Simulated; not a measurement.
**MgCl2 (model structure): what the settings do to the optical spectrum**

How far do the settings move the optical read-outs of MgCl2 (model structure)? The structure is a model built here, which may or may not match a known phase.

Method: DFT, PBE, plane-wave PAW, default files, scalar-relativistic, independent-particle optical response without local fields.

Report form: the programs' logs are mostly left out.

### 1. The structure

The cell holds 3 atoms: 2 Cl and 1 Mg. Cell: a = 3.564 Å, b = 3.564 Å, c = 29.191 Å, α = 90.0°, β = 90.0°, γ = 62.8°. All Co replaced by Mg in a single layer of CoCl2. Vacuum lies along c. The height across the vacuum is the one that the program set for its solve, not the one typed.

### 2. Relaxation

Spectra hang on bond lengths, so the cell is first brought to its minimum.

This step: DFT, PBE, plane-wave PAW, default files, scalar-relativistic, relaxation.

Input file input.yaml:

```yaml
crystal:
  lattice:
    - [3.56388128, 0.0, 0.0]
    - [1.6317205, 3.16839676, 0.0]
    - [0.0, 0.0, 18.58947171]
  atoms:
    - { symbol: Cl, position: [0.0, 0.0, 0.57249815] }
    - { symbol: Cl, position: [0.35974931, 0.35974931, 0.42750185] }
    - { symbol: Mg, position: [0.67987465, 0.67987465, 0.5] }
  periodic: [true, true, false]
kpoints:
  mp_grid: { grid: [8, 8, 1] }
scf:
  occupations: { method: fermi_dirac, width: 0.05 }
hamiltonian:
  xc: pbe
  pseudopotentials: { kind: paw }
output:
  forces: true
  stress: true
relax:
  f_tol: 0.02
  max_steps: 50
  cell: {}
```

Run with:

```console
> dft run input.yaml --threads 4 --pin off --max-ram 8192MiB --backend cpu --events-out ev --progress --plain --runs-dir out
```

The job ended after 3.1 s (4 threads of AMD EPYC 9R45, shared host; peak memory 0.74 GiB; 11 s of CPU time).

With the open boundary the program solves in a cell lengthened to 29.2 Å along the normal; volumes below are of that cell.

Step by step:

```
step  energy less that of the first step (eV)  largest force component (eV/Å)  volume (Å³)
   1                                   0.0000                          0.4328       329.62
   2                                  -0.0454                          0.1943       332.72
   3                                  -0.0692                          0.0788       338.49
   4                                  -0.0790                          0.0084       341.07
   5                                  -0.0791                          0.0001       341.21
  6*                                  -0.0792                          0.0001       341.21
```

Relaxation steps marked * repeat the geometry before them on a plane-wave basis chosen anew for their cell, so energy and pressure can jump there.

The run keeps the 4 symmetry operations that it works with, so distortions that break them were not tested.

```
cell as run  before  after  change
      a (Å)   3.564  3.673  +3.1 %
      b (Å)   3.564  3.673  +3.1 %
      γ (°)   62.75  60.04  -4.3 %
```

The atoms that moved most (Å, along periodic axes as changes of fractional coordinates times the final cell, across vacuum about the mean position):

```
atom      dx      dy      dz  length
 Cl2  -0.072  -0.044  -0.025   0.088
 Cl1   0.072   0.044   0.025   0.088
```

Final coordinates:

```xyz
3
Lattice="3.6720 0.0868 0.0000 1.7584 3.2248 0.0000 0.0000 0.0000 29.1908" Properties=species:S:1:pos:R:3
Cl    0.0718    0.0438   10.6677
Cl    1.8818    1.1476    7.9217
Mg    3.6920    2.2515    9.2947
```

The relaxation ends with a largest force component of 7.7e-5 eV/Å.

### 3. Spectrum

The spectrum is a sum over vertical transitions between filled and empty bands at the fixed density, so many empty bands are needed.

This step: DFT, PBE, plane-wave PAW, default files, scalar-relativistic, independent-particle optical response without local fields.

Input file input.yaml:

```yaml
crystal:
  lattice:
    - [3.6720300711, 0.0867546817, 0.0]
    - [1.7583638463, 3.2248236853, 0.0]
    - [0.0, 0.0, 17.75]
  atoms:
    - { symbol: Cl, position: [0.0132225953, 0.0132225953, 0.577352183] }
    - { symbol: Cl, position: [0.3465267113, 0.3465267113, 0.422647817] }
    - { symbol: Mg, position: [0.6798746533, 0.6798746533, 0.5] }
kpoints:
  mp_grid: { grid: [8, 8, 1] }
scf:
  occupations: { method: fixed }
hamiltonian:
  xc: pbe
  pseudopotentials: { kind: paw }
output:
  optics:
    e_range: [0, 12]
    de: 0.05
    sigma: 0.15
    nscf_kmesh: { grid: [16, 16, 1] }
    bands: { spectra_wanted_up_to: 12 }
```

The job ended after 8.2 s (4 threads; peak memory 1.2 GiB; 31 s of CPU time).

Read-outs, printed or worked out from the files:

- static polarisability along x: 1.049 Å
- onset (0.5 % absorbance, or the direct gap if higher): 5.977 eV
- strongest absorbance peak: 11.12 eV
- peak absorbance: 19.66 %
- least direct gap on the mesh: 5.977 eV
- bands summed: 35
- spectra valid up to: 16.18 eV
- program's estimate of the k-sum error in Im epsilon: 0.05 %
- electrons in the f-sum: 12.11

The absorbance of the free sheet, E ∥ x or y by photon energy; read off at these points:

photon energy (eV), absorbance of the free sheet, E ∥ x or y (%) and a bar:
```
    5.500        0.0 
    5.750        0.0 
    6.000        1.4 ##
    6.250        2.3 ###
    6.500        2.2 ###
    6.750        2.2 ###
    7.000        2.3 ###
    7.250        2.6 ####
    7.500        4.0 ######
    7.750        5.3 ########
    8.000       12.2 ###################
    8.250       17.6 ###########################
    8.400       18.1 ############################
    8.500       17.1 ##########################
    8.750       13.2 ####################
    9.000       11.0 #################
    9.250       11.3 #################
    9.500       12.2 ###################
    9.750       14.7 #######################
    9.900       15.5 ########################
   10.000       15.1 #######################
   10.250       12.7 ###################
   10.500       13.8 #####################
   10.750       13.7 #####################
   11.000       18.4 ############################
   11.100       19.6 ##############################
   11.250       19.1 #############################
   11.500       15.2 #######################
   11.750       10.1 ###############
   12.000        8.0 ############
```

The most distinct maxima of the absorbance of the free sheet, E ∥ x or y lie at 8.40, 9.90 and 11.10 eV, the highest at 11.1 eV. 

### 4. Cutoff, 300 eV

The plane-wave cutoff bounds the basis of the wave functions.

Changes to input.yaml since step 3:

```diff
@@ -16,2 +16,4 @@
   pseudopotentials: { kind: paw }
+basis:
+  ecutwfc: 300
 output:
```

The job ended after 6.1 s (4 threads; peak memory 0.98 GiB).

Numbers from this step:

- onset (0.5 % absorbance, or the direct gap if higher): 5.979 eV
- peak absorbance: 19.59 %
- least direct gap on the mesh: 5.979 eV
- spectra valid up to: 16.17 eV
- electrons in the f-sum: 12.10

The absorbance of the free sheet has structure finer than the step of the table below, so its rows give means over 0.5 eV, whole bins alone (the curve runs from 0 to 12 eV). Peaks (eV: height): base run 8.40: 18.1, 9.90: 15.5, 11.10: 19.6; cutoff, 300 eV 8.40: 18.2, 9.90: 15.5, 11.10: 19.6.

The runs together. Absorbance of the free sheet against photon energy; means over each step:

```
photon energy (eV)  base run (%)  cutoff, 300 eV (%)
               5.0             0                   0
               5.5       0.00321             0.00308
               6.0          1.28                1.27
               6.5          2.22                2.23
               7.0          2.32                2.32
               7.5          3.93                3.93
               8.0          11.9                11.8
               8.5          16.4                16.5
               9.0          11.5                11.5
               9.5          12.5                12.5
              10.0          14.5                14.5
              10.5          13.4                13.4
              11.0          17.5                17.4
              11.5          15.1                15.1
```

The static polarisability stays at 1.05 Å, the least direct gap stays at 5.98 eV and the onset stays at 5.98 eV, in 74 % of the base run's time.

### 5. Sum at the mesh points, 15×15×1

Without k·p interpolation the sum runs over the mesh points alone, as most programs do it; it is cheaper and noisier.

Changes to input.yaml since step 4:

```diff
@@ -16,4 +16,2 @@
   pseudopotentials: { kind: paw }
-basis:
-  ecutwfc: 300
 output:
@@ -23,3 +21,4 @@
     sigma: 0.15
-    nscf_kmesh: { grid: [16, 16, 1] }
+    nscf_kmesh: { grid: [15, 15, 1] }
+    kdotp_interpolation: "off"
     bands: { spectra_wanted_up_to: 12 }
```

Wall time 4.9 s (4 threads); peak memory 0.91 GiB; 18 s of CPU time.

This step gave:

```
least direct gap on the mesh : 5.977 eV
spectra valid up to          : 16.41 eV
electrons in the f-sum       : 12.11
```

The sum runs over mesh points 0.13 Å⁻¹ apart with no interpolation, so peaks are partly noise of the mesh and static values carry its error.

The absorbance of the free sheet has structure finer than the step of the table below, so its rows give means over 0.5 eV, whole bins alone (the curve runs from 0 to 12 eV). Peaks (eV: height): base run 8.40: 18.1, 9.90: 15.5, 11.10: 19.6; sum at the mesh points, 15×15×1 8.25: 18.6, 9.95: 16.2, 10.50: 15.2, 11.05: 19.8.

The runs together. The absorbance of the free sheet by photon energy; means over each step:

```
photon energy (eV)  base run (%)  sum at the mesh points, 15×15×1 (%)
               5.0             0                                    0
               5.5       0.00321                              0.00513
               6.0          1.28                                 1.31
               6.5          2.22                                 2.13
               7.0          2.32                                 2.46
               7.5          3.93                                 3.96
               8.0          11.9                                 11.7
               8.5          16.4                                 16.3
               9.0          11.5                                 11.6
               9.5          12.5                                 12.6
              10.0          14.5                                 14.4
              10.5          13.4                                 13.5
              11.0          17.5                                 17.4
              11.5          15.1                                 15.2
```

The static polarisability stays at 1.05 Å and the least direct gap stays at 5.98 eV, in 60 % of the base run's time.

### 6. Cost and result

Times are for 4 threads of AMD EPYC 9R45, shared host. The runs compared:

```
no.                                                run  static polarisability along x (Å)  least direct gap on the mesh (eV)   time  memory (GiB)
  1                                           spectrum                              1.049                              5.977  8.2 s           1.2
  2                                     cutoff, 300 eV                              1.049                              5.979  6.1 s          0.98
  3  sum at the mesh points, 15×15×1 (k not converged)                              1.049                              5.977  4.9 s          0.91
```

### 7. Results

| Quantity | Value |
| --- | --- |
| static polarisability along x | 1.05 Å |
| onset (0.5 % absorbance, or the direct gap if higher) | 5.98 eV |
| strongest absorbance peak | 11.1 eV |
| peak absorbance | 19.7 % |

The static polarisability changes by under 1 % in “cutoff, 300 eV” and “sum at the mesh points, 15×15×1”. Lines 0.15 eV wide carry a tail of absorption under the direct gap, past the threshold already at 5.89 eV. Excitons and phonon-assisted transitions are missing, and so are local fields; PBE gaps are as a rule too small, which pulls the onset down and the polarisability up. In the base run ε includes the program's bounded estimate of what the bands above those summed add. In the base run the cell is 17.8 Å high, and the in-plane polarisability is (ε − 1) times that height over 4π; a run in another cell uses its own height.

[Logs are printed without paths, hosts, clocks, repeated set-up lines and the standing remarks that a program may print on its own settings, such as how far it seeks lower states.]

[Hosts, paths, dates, database ids (printed as entryN), source tags and the programs' standing remarks are cut or masked in the printed files.]
